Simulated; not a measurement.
Computed results, one entry a study.

```cif
data_tis2
_symmetry_space_group_name_H-M 'P 1'
_symmetry_Int_Tables_number 1
_cell_length_a 3.4128
_cell_length_b 3.4128
_cell_length_c 17.8400
_cell_angle_alpha 90.000
_cell_angle_beta 90.000
_cell_angle_gamma 120.000
_cell_volume 179.95
loop_
_atom_site_label
_atom_site_type_symbol
_atom_site_fract_x
_atom_site_fract_y
_atom_site_fract_z
_atom_site_occupancy
Ti1 Ti 0.00000 0.00000 0.50002 1
S2 S 0.66667 0.33333 0.57968 1
S3 S 0.33333 0.66667 0.42032 1
_calc_subject 'Optical response of a layer of TiS2'
_calc_method 'DFT, PBE, plane-wave PAW, default files, scalar-relativistic, independent-particle optical response without local fields (and 2 further levels or steps)'
_calc_program 'unnamed code'
_calc_settings_of_one_run 'response mesh 21×21×1, line width 0.1 eV, carrier damping 0.1 eV, cutoff 420 eV, Fermi-Dirac occupations, smearing width 0.1 eV, geometry relaxed'
_calc_cost '3 runs, 35 s in all on 4 threads of Arm Neoverse V2, shared host (the runs of this entry)'
_calc_notes 'Values taken over the cell’s volume include its vacuum. The program’s warnings: optics band completion and optics on partly filled bands. The gap is so small that the smearing puts carriers across it; at a true gap they would be absent, and excitons are missing too. The Fermi-Dirac width of 0.1 eV acts as an electron temperature of 1200 K in the carriers’ term. The carriers’ damping of 0.1 eV is typed, not computed; it shapes the response at the lowest energies. The run has no spin polarisation; magnetic order or correlation, untested here, could change the spectrum.'
_calc_gap_on_the_path '0.0582 eV'
_calc_least_direct_gap_on_the_path '0.435 eV'
_calc_strongest_absorbance_peak '1.60 eV'
_calc_peak_absorbance '18.3 %'
```

[Logs are printed without paths, hosts, clocks, repeated set-up lines and the standing remarks that a program may print on its own settings, such as how far it seeks lower states.]

[Hosts, paths, dates, database ids (printed as entryN), source tags and the programs' standing remarks are cut or masked in the printed files.]
